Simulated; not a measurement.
# Collinear magnetic orders of Cu2SeO4, part 4 of 4

Wanted: the moments of Cu2SeO4 and the energy of each order that was tried.

Plane-wave spin-polarised DFT; first run at PBEsol with U = 6 eV on Cu d; each input names its own settings.

So far, largest site moment (μB): step 2 (run 1 (ferro ++++++++)) 0.650; step 4 (start 3: antiferro +−−−++−+) 0.636; step 5 (start 4: antiferro +−+−+−+−) 0.633; step 6 (order 5, typed as antiferro ++−−−+−+) 0.638; step 7 (start 6: ferro ++++++++) 0.650.

**8. Order 7, typed as antiferro ++−+−−+−**

Level of this step: PBEsol with U = 6 eV on Cu d; plane-wave spin-polarised DFT, collinear, default PAW files, self-consistent single point.

The same order again, its shells started from the orbital state of the lowest run.

Contents of input.yaml:

```yaml
crystal:
  lattice:
    - [6.9939661468, 0.0, 0.0]
    - [0.0, 5.93728289, 0.0]
    - [-6.6400588121, 0.0, 8.448531242]
  atoms:
    - { symbol: Cu, position: [0.49176833, 0.29589843, 0.24107872], spin: 1.0 }
    - { symbol: Cu, position: [0.50823167, 0.79589843, 0.25892128], spin: 1.0 }
    - { symbol: Cu, position: [0.50823167, 0.70410157, 0.75892128], spin: -1.0 }
    - { symbol: Cu, position: [0.0, 0.5, 0.5], spin: 1.0 }
    - { symbol: Cu, position: [0.0, 0.0, 0.0], spin: -1.0 }
    - { symbol: Cu, position: [0.5, 0.0, 0.0], spin: -1.0 }
    - { symbol: Cu, position: [0.5, 0.5, 0.5], spin: 1.0 }
    - { symbol: Cu, position: [0.49176833, 0.20410157, 0.74107872], spin: -1.0 }
    - { symbol: Se, position: [0.834201, 0.07470642, 0.59911622] }
    - { symbol: Se, position: [0.165799, 0.92529358, 0.40088378] }
    - { symbol: Se, position: [0.165799, 0.57470642, 0.90088378] }
    - { symbol: Se, position: [0.834201, 0.42529358, 0.09911622] }
    - { symbol: O, position: [0.04796893, 0.28722196, 0.09943518] }
    - { symbol: O, position: [0.95203107, 0.71277804, 0.90056482] }
    - { symbol: O, position: [0.58661987, 0.06193626, 0.39864056] }
    - { symbol: O, position: [0.34561456, 0.46851555, 0.59861863] }
    - { symbol: O, position: [0.73802554, 0.21541393, 0.15783271] }
    - { symbol: O, position: [0.26197446, 0.71541393, 0.34216729] }
    - { symbol: O, position: [0.34561456, 0.03148445, 0.09861863] }
    - { symbol: O, position: [0.04796893, 0.21277804, 0.59943518] }
    - { symbol: O, position: [0.41338013, 0.93806374, 0.60135944] }
    - { symbol: O, position: [0.65438544, 0.96851555, 0.90138137] }
    - { symbol: O, position: [0.95203107, 0.78722196, 0.40056482] }
    - { symbol: O, position: [0.73802554, 0.28458607, 0.65783271] }
    - { symbol: O, position: [0.41338013, 0.56193626, 0.10135944] }
    - { symbol: O, position: [0.26197446, 0.78458607, 0.84216729] }
    - { symbol: O, position: [0.58661987, 0.43806374, 0.89864056] }
    - { symbol: O, position: [0.65438544, 0.53148445, 0.40138137] }
magnetization:
  spin_polarized: true
kpoints:
  mp_grid: { grid: [4, 4, 4] }
hamiltonian:
  xc: pbesol
  hubbard:
    occupation_matrices:
      a0_more:
        matrix:
          - [0.9963, 0.0001, 0.0015, 0.0018, -0.0002]
          - [0.0001, 0.9965, -0.0016, 0.0015, -0.0003]
          - [0.0015, -0.0016, 0.9904, -0.0006, -0.0014]
          - [0.0018, 0.0015, -0.0006, 0.9901, 0.0027]
          - [-0.0002, -0.0003, -0.0014, 0.0027, 0.9956]
      a0_less:
        matrix:
          - [0.9967, 0.0012, 0.0107, 0.0028, 0.0005]
          - [0.0012, 0.986, -0.0809, -0.0047, -0.007]
          - [0.0107, -0.0809, 0.4111, -0.0487, -0.0481]
          - [0.0028, -0.0047, -0.0487, 0.9845, -0.0007]
          - [0.0005, -0.007, -0.0481, -0.0007, 0.9923]
      a1_more:
        matrix:
          - [0.9963, 0.0001, -0.0015, 0.0018, 0.0002]
          - [0.0001, 0.9965, 0.0016, 0.0015, 0.0003]
          - [-0.0015, 0.0016, 0.9904, 0.0006, -0.0014]
          - [0.0018, 0.0015, 0.0006, 0.9901, -0.0027]
          - [0.0002, 0.0003, -0.0014, -0.0027, 0.9956]
      a1_less:
        matrix:
          - [0.9967, 0.0012, -0.0107, 0.0028, -0.0005]
          - [0.0012, 0.986, 0.0809, -0.0047, 0.007]
          - [-0.0107, 0.0809, 0.4111, 0.0487, -0.0481]
          - [0.0028, -0.0047, 0.0487, 0.9845, 0.0007]
          - [-0.0005, 0.007, -0.0481, 0.0007, 0.9923]
      a2_more:
        matrix:
          - [0.9966, 0.0001, 0.0014, 0.0018, -0.0002]
          - [0.0001, 0.9967, -0.0016, 0.0016, -0.0007]
          - [0.0014, -0.0016, 0.9894, -0.0015, -0.0013]
          - [0.0018, 0.0016, -0.0015, 0.9892, 0.0028]
          - [-0.0002, -0.0007, -0.0013, 0.0028, 0.996]
      a2_less:
        matrix:
          - [0.9964, 0.001, 0.009, 0.0027, 0.0003]
          - [0.001, 0.9865, -0.0774, -0.0061, -0.0057]
          - [0.009, -0.0774, 0.4221, -0.059, -0.0441]
          - [0.0027, -0.0061, -0.059, 0.9834, -0.0013]
          - [0.0003, -0.0057, -0.0441, -0.0013, 0.9922]
      a3_more:
        matrix:
          - [0.9944, -0.0034, 0.0044, 0.0001, 0.0006]
          - [-0.0034, 0.993, 0.0043, 0.0027, 0.0003]
          - [0.0044, 0.0043, 0.9876, 0.003, -0.0011]
          - [0.0001, 0.0027, 0.003, 0.9914, 0.0003]
          - [0.0006, 0.0003, -0.0011, 0.0003, 0.9961]
      a3_less:
        matrix:
          - [0.9922, -0.0101, -0.0004, 0.0127, -0.0035]
          - [-0.0101, 0.8721, -0.0787, 0.2026, -0.0698]
          - [-0.0004, -0.0787, 0.9278, 0.1434, -0.0505]
          - [0.0127, 0.2026, 0.1434, 0.6574, 0.1175]
          - [-0.0035, -0.0698, -0.0505, 0.1175, 0.9546]
      a4_more:
        matrix:
          - [0.9944, -0.0034, -0.0044, 0.0001, -0.0006]
          - [-0.0034, 0.993, -0.0043, 0.0027, -0.0003]
          - [-0.0044, -0.0043, 0.9876, -0.003, -0.0011]
          - [0.0001, 0.0027, -0.003, 0.9914, -0.0003]
          - [-0.0006, -0.0003, -0.0011, -0.0003, 0.9961]
      a4_less:
        matrix:
          - [0.9922, -0.0101, 0.0004, 0.0127, 0.0035]
          - [-0.0101, 0.8721, 0.0787, 0.2026, 0.0698]
          - [0.0004, 0.0787, 0.9278, -0.1434, -0.0505]
          - [0.0127, 0.2026, -0.1434, 0.6574, -0.1175]
          - [0.0035, 0.0698, -0.0505, -0.1175, 0.9546]
      a5_more:
        matrix:
          - [0.9959, 0.0018, 0.0014, 0.002, -0.0005]
          - [0.0018, 0.9932, 0.0013, -0.0044, 0.0003]
          - [0.0014, 0.0013, 0.9854, 0.0028, 0.0028]
          - [0.002, -0.0044, 0.0028, 0.9924, -0.0007]
          - [-0.0005, 0.0003, 0.0028, -0.0007, 0.9961]
      a5_less:
        matrix:
          - [0.9612, 0.0815, 0.0512, 0.0826, -0.0419]
          - [0.0815, 0.7956, -0.1196, -0.2001, 0.1018]
          - [0.0512, -0.1196, 0.9091, -0.1171, 0.0658]
          - [0.0826, -0.2001, -0.1171, 0.7979, 0.0999]
          - [-0.0419, 0.1018, 0.0658, 0.0999, 0.9434]
      a6_more:
        matrix:
          - [0.9959, 0.0018, -0.0014, 0.002, 0.0005]
          - [0.0018, 0.9932, -0.0013, -0.0044, -0.0003]
          - [-0.0014, -0.0013, 0.9854, -0.0028, 0.0028]
          - [0.002, -0.0044, -0.0028, 0.9924, 0.0007]
          - [0.0005, -0.0003, 0.0028, 0.0007, 0.9961]
      a6_less:
        matrix:
          - [0.9612, 0.0815, -0.0512, 0.0826, 0.0419]
          - [0.0815, 0.7956, 0.1196, -0.2001, -0.1018]
          - [-0.0512, 0.1196, 0.9091, 0.1171, 0.0658]
          - [0.0826, -0.2001, 0.1171, 0.7979, -0.0999]
          - [0.0419, -0.1018, 0.0658, -0.0999, 0.9434]
      a7_more:
        matrix:
          - [0.9966, 0.0001, -0.0014, 0.0018, 0.0002]
          - [0.0001, 0.9967, 0.0016, 0.0016, 0.0007]
          - [-0.0014, 0.0016, 0.9894, 0.0015, -0.0013]
          - [0.0018, 0.0016, 0.0015, 0.9892, -0.0028]
          - [0.0002, 0.0007, -0.0013, -0.0028, 0.996]
      a7_less:
        matrix:
          - [0.9964, 0.001, -0.009, 0.0027, -0.0003]
          - [0.001, 0.9865, 0.0774, -0.0061, 0.0057]
          - [-0.009, 0.0774, 0.4221, 0.059, -0.0441]
          - [0.0027, -0.0061, 0.059, 0.9834, 0.0013]
          - [-0.0003, 0.0057, -0.0441, 0.0013, 0.9922]
    sites:
      - { site: 0, l: d, u_eff: 6.0, starting_ns: [{ spin: up, occupation_matrix: a0_more }, { spin: down, occupation_matrix: a0_less }] }
      - { site: 1, l: d, u_eff: 6.0, starting_ns: [{ spin: up, occupation_matrix: a1_more }, { spin: down, occupation_matrix: a1_less }] }
      - { site: 2, l: d, u_eff: 6.0, starting_ns: [{ spin: up, occupation_matrix: a2_less }, { spin: down, occupation_matrix: a2_more }] }
      - { site: 3, l: d, u_eff: 6.0, starting_ns: [{ spin: up, occupation_matrix: a3_more }, { spin: down, occupation_matrix: a3_less }] }
      - { site: 4, l: d, u_eff: 6.0, starting_ns: [{ spin: up, occupation_matrix: a4_less }, { spin: down, occupation_matrix: a4_more }] }
      - { site: 5, l: d, u_eff: 6.0, starting_ns: [{ spin: up, occupation_matrix: a5_less }, { spin: down, occupation_matrix: a5_more }] }
      - { site: 6, l: d, u_eff: 6.0, starting_ns: [{ spin: up, occupation_matrix: a6_more }, { spin: down, occupation_matrix: a6_less }] }
      - { site: 7, l: d, u_eff: 6.0, starting_ns: [{ spin: up, occupation_matrix: a7_less }, { spin: down, occupation_matrix: a7_more }] }
scf:
  occupations: { method: fermi_dirac, width: 0.02 }
  lower_state_search: "off"
checkpoint:
  write: ground.run
  compress: false
  write_wavefunctions: false
  write_every: 100000
```

Command:

```sh
$ dft run input.yaml --threads 32 --pin off --max-ram 92160MiB --backend cuda --events-out ev --progress --plain --runs-dir out --max-vram 78GiB
```

Numbers of over 12 decimals in the logs are rounded to 6 here.

The program printed:

```text
[...]
GPU FFT provider: cuFFT
GPU libraries: cuBLAS 13.8.1, cuFFT 12.4.0, cuSOLVER 12.3.2
[...]
Crystal: 28 atoms, lattice volume = 350.827 Å³
Basis set: ecut = 420 eV, 6857 PW (Γ)
Bands: 192, of which v1, the nominal top of the filled ones, is band 156 counted from 1 (155 counted from 0)
Symmetry: 1 space group operations
[...]
Free energy (F): -83350.135890 eV
[...]
Internal energy: -83350.135890 eV  (E = F + TS)
E sigma→0 (E₀):  -83350.135890 eV
Fermi energy:    8.294874 eV
[...]
--- Specified on-site occupations, and those of the state reported ---
  electrons in the specified blocks: 74.8496 specified, 74.8286 found
[...]
and 8 further, of a largest change up to 0.0021
Occupation matrices written to <dir>
[key lines of the parts left out:]
SCF converged after 22 iterations
Magnetization: 0.0000 μB (156.0000 up, 156.0000 down)
```

The job ended after 10 s (1 × NVIDIA GB200 with 32 threads of Arm Neoverse V2, shared host; peak memory 1.8 GiB; 72 s of CPU time).

The run ends antiferromagnetic, with moments up to 0.648 μB, 0.415 meV an atom above the first run in free energy.

It ends on the same state as the earlier run of this order.

**9. The states side by side**

Lowest of the starts tried; no proof of the ground state. Ranking, by row:

```tsv
typed order	final state	order kept	energy over the lowest (meV an atom)	energy (meV a magnetic atom)	largest moment (μB)	net moment (μB a cell)	atoms
antiferro +---++-+	antiferromagnetic	yes	0	0	0.636	0	28
antiferro ++---+-+	antiferromagnetic	yes	0.052	0.184	0.638	0	28
antiferro +-+-+-+-	antiferromagnetic	yes	0.081	0.284	0.633	0	28
ferro ++++++++	ferromagnetic	yes	1.387	4.854	0.65	8	28
antiferro ++-+--+-	antiferromagnetic	yes	1.802	6.308	0.648	0	28
```

**10. Check by the couplings**

Couplings from a run on the lowest state (constrained moments), the nearest shells, then any above a tenth of the largest J:

```tsv
pair	distance (Å)	mean J (meV)	range within the shell (meV)
Cu–Cu	2.97	-3.19	0.43
Cu–Cu	3.00	2.94	0.022
Cu–Cu	3.10	2.93	0.12
Cu–Cu	3.16	-1.28	0.061
Cu–Cu	3.26	-3.00	0.039
Cu–Cu	3.50	-1.07	0.011
Cu–Cu	4.94	0.342	0.037
Cu–Cu	5.00	-0.00873	0.011
Cu–Cu	5.94	-0.309	0.61
```

With E = −Σ J e·e over ordered pairs, summed pair by pair out to 7.98 Å, the orders cost (meV a magnetic atom):

```tsv
typed order	self-consistent	from the couplings
antiferro +---++-+	0.0	0.0
antiferro ++---+-+	0.2	0.5
antiferro +-+-+-+-	0.3	0.2
ferro ++++++++	4.9	5.3
antiferro ++-+--+-	6.3	6.5
```

**11. Summary of results**

```
lowest state found                : antiferromagnetic (typed antiferro +−−−++−+)
largest site moment in that state : 0.636 μB
net moment a cell in that state   : 0 μB
next state                        : antiferromagnetic, 0.184 meV a magnetic atom higher
```

Of the runs that finished, the antiferromagnetic state from the start «antiferro +−−−++−+» lies lowest, with moments up to 0.636 μB, 0.18 meV a magnetic atom below the next, another antiferromagnetic state. The two lowest states lie so close that the mesh, the functional or spin–orbit coupling could swap them. The moments on Cu change by no more than 4 % between the orders, so they keep their size. A coupling run on the lowest state with moments reads a negative rotation (-112 meV a cell at q = (-0.50, 0.00, 0.00) of its cell, a point of a coarse mesh), so another order, collinear or not, may lie lower; for orders in the ranking the self-consistent energies outweigh this reading. The couplings rank the orders otherwise than the self-consistent runs; why was not tested.

To bear in mind: Only 5 distinct end states were reached, which is no proof of the ground state: further patterns and wavevectors are not in the ranking. The cell is a computed entry of a database, at its computed volume; whether it is the phase that this substance takes at low temperature was not checked, so the results belong to this structure alone. The program's own search for lower states was off in the run that this rests on.

[Logs and program files are shortened in this print: banners, set-up blocks, solver, clock and traceback lines can be left out without a mark of their own.]

[Logs are printed without paths, hosts, clocks, repeated set-up lines and the standing remarks that a program may print on its own settings, such as how far it seeks lower states.]

[Hosts, paths, dates, database ids (printed as entryN), source tags and the programs' standing remarks are cut or masked in the printed files.]

[Where a cell is said to come from a database of computed structures, the database is the Materials Project.]
